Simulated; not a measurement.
# KCl (Pm-3m): from the cell to its phonons, part 2 of 2

Task: relax KCl (Pm-3m), then find its harmonic phonons.

DFT LDA, scalar-relativistic, plane waves, PAW; PAW set soft_1.

So far, highest frequency on the path or at a solved wavevector (cm⁻¹): step 6 (the dispersion) 214. The relaxed cell has a = 3.636 Å (conventional setting).

## (7) Finite displacements in a supercell

Finite displacements in a 2×2×2 supercell give force constants from forces alone. They are exact at the wavevectors that the supercell holds, where they check the linear-response result.

Input file input.yaml:

```yaml
crystal:
  lattice:
    - [3.6364136643, 0.0, 0.0]
    - [0.0, 3.6364136643, 0.0]
    - [0.0, 0.0, 3.6364136643]
  atoms:
    - { symbol: K, position: [0.0, 0.0, 0.0] }
    - { symbol: Cl, position: [0.5, 0.5, 0.5] }
kpoints:
  mp_grid: { grid: [8, 8, 8] }
hamiltonian:
  xc: lda
  pseudopotentials: { kind: paw, paw: { folder: soft_1 }, xc_functional: pbe }
scf:
  occupations: { method: fixed }
output:
  eigenvalues: true
phonons:
  method: fd
  supercell: [2, 2, 2]
  temperatures: { t_max: 1000, t_step: 50 }
  qpath:
    path:
      - [[0.0, 0.0, 0.0], [0.0, 0.5, 0.0], [0.5, 0.5, 0.0], [0.0, 0.0, 0.0], [0.5, 0.5, 0.5], [0.0, 0.5, 0.0]]
      - [[0.5, 0.5, 0.5], [0.5, 0.5, 0.0]]
    npoints: 10
  non_analytic_term:
    high_frequency_dielectric_tensor: [[2.825, 0.0, 0.0], [0.0, 2.825, 0.0], [0.0, 0.0, 2.825]]
    born_effective_charges:
      - { species: K, tensor: [[1.1838, 0.0, 0.0], [0.0, 1.1838, 0.0], [0.0, 0.0, 1.1838]] }
      - { species: Cl, tensor: [[-1.1838, 0.0, 0.0], [0.0, -1.1838, 0.0], [0.0, 0.0, -1.1838]] }
    source: "zone-centre run at this cell"
```

On the command line:

```bash
dft run input.yaml --threads 4 --pin off --max-ram 10240MiB --backend cpu --events-out ev --progress --plain --runs-dir out
```

It took 17 s on 4 threads of Arm Neoverse V2, shared host; peak memory 0.97 GiB; 64 s of CPU time.

This step gave:

```
atoms in the supercell               : 16
sum-rule residual before enforcement : 2.90e-4 eV/Å²
```

Interpolated from a 2×2×2 supercell, rough between the solved points, with the LO-TO term (at Γ the limit along the path; where Γ stands inside the path, tables give the limit on arrival). The phonon branches at the labelled points (cm⁻¹):

```
    point  branch 1  branch 2  branch 3  branch 4  branch 5  branch 6
        Γ         0         0         0       136       136       214
  halfway        47        47       103       124       124       207
        X        87        87        96        96       172       178
  halfway        84        91       110       124       158       169
        M        80        85       116       116       169       169
  halfway        59        83       114       122       154       175
        Γ         0         0         0       136       136       214
  halfway        90        90       130       143       143       153
        R       128       128       128       153       153       153
  halfway       107       108       119       124       152       164
        X        87        87        96        96       172       178
jump to R       128       128       128       153       153       153
  halfway       107       120       120       124       163       163
        M        80        85       116       116       169       169
```

The phonon density of states has structure finer than the step of the table below, so its rows give means over 5 cm⁻¹, whole bins alone (the curve runs from 1 to 215 cm⁻¹). Peaks (cm⁻¹: height): 115.0: 0.0793, 121.0: 0.0813, 167.0: 0.0716.

Tetrahedra on a 18×18×18 mesh, mean over bins of 2 cm-1. Interpolated from a 2×2×2 supercell, rough between the solved points. Table of phonon density of states by wavenumber; means over each step:

```
wavenumber (cm⁻¹)  phonon density of states (1/cm⁻¹/cell)
                5                                  4.8e-5
               10                                  2.0e-4
               15                                  5.2e-4
               20                                  9.9e-4
               25                                 0.00174
               30                                 0.00262
               35                                 0.00364
               40                                 0.00489
               45                                 0.00647
               50                                 0.00833
               55                                  0.0106
               60                                  0.0133
               65                                  0.0166
               70                                  0.0208
               75                                  0.0268
               80                                  0.0388
               85                                  0.0435
               90                                  0.0431
               95                                  0.0485
              100                                  0.0507
              105                                  0.0578
              110                                  0.0652
              115                                  0.0736
              120                                  0.0744
              125                                  0.0737
              130                                  0.0592
              135                                  0.0545
              140                                  0.0326
              145                                  0.0310
              150                                  0.0408
              155                                  0.0621
              160                                  0.0613
              165                                  0.0657
              170                                  0.0326
              175                                  0.0174
              180                                  0.0138
              185                                  0.0110
              190                                 0.00911
              195                                 0.00764
              200                                 0.00630
              205                                 0.00484
              210                                 0.00285
```

At Γ the two methods differ by at most 0.0 cm⁻¹.

## (8) Summary of results

```
space group after relaxation (within 0.01 Å)            : Pm-3m
volume per atom                                         : 24.0 Å³
gap on the k-mesh                                       : 5.12 eV
highest optical mode at the zone centre (no LO-TO term) : 136 cm⁻¹
top of the zone-centre spectrum with the field          : 214 cm⁻¹
lowest optical zone-centre mode                         : 136 cm⁻¹
mean high-frequency dielectric constant                 : 2.83
mean static dielectric constant                         : 6.99
largest Born charge (third of the trace)                : 1.18 e
lowest mode on the q mesh (acoustic modes at Γ apart)   : 47.7 cm⁻¹
highest frequency on the path or at a solved wavevector : 214 cm⁻¹
zero-point energy per atom                              : 22.9 meV
heat capacity at 300 K                                  : 24.2 J/(mol atoms K)
vibrational entropy at 300 K                            : 39.6 J/(mol atoms K)
Debye temperature (second moment)                       : 238 K
imaginary modes on the 4×4×4 q mesh                     : none
```

The structure is a minimum as far as tested: no mode is imaginary at the 10 irreducible wavevectors of the 4×4×4 mesh, and the softest away from the acoustic zeros lies at 48 cm⁻¹. Without the field, the optical modes at Γ form one degenerate level at 136 cm⁻¹. With the macroscopic field of the longitudinal modes the top of the zone-centre spectrum lies at 214 cm⁻¹, against 136 cm⁻¹ without it. Lattice motion raises the mean dielectric constant from 2.825 to 6.991. The strongest infrared line is at 136 cm⁻¹. Finite displacements and linear response differ by 0.0 cm⁻¹ in the highest zone-centre mode. The PAW files were made for PBE and serve the other functionals too. These are harmonic frequencies at zero temperature: anharmonic shifts, linewidths and thermal expansion are left out.

[Logs are printed without paths, hosts, clocks, repeated set-up lines and the standing remarks that a program may print on its own settings, such as how far it seeks lower states.]

[Hosts, paths, dates, database ids (printed as entryN), source tags and the programs' standing remarks are cut or masked in the printed files.]
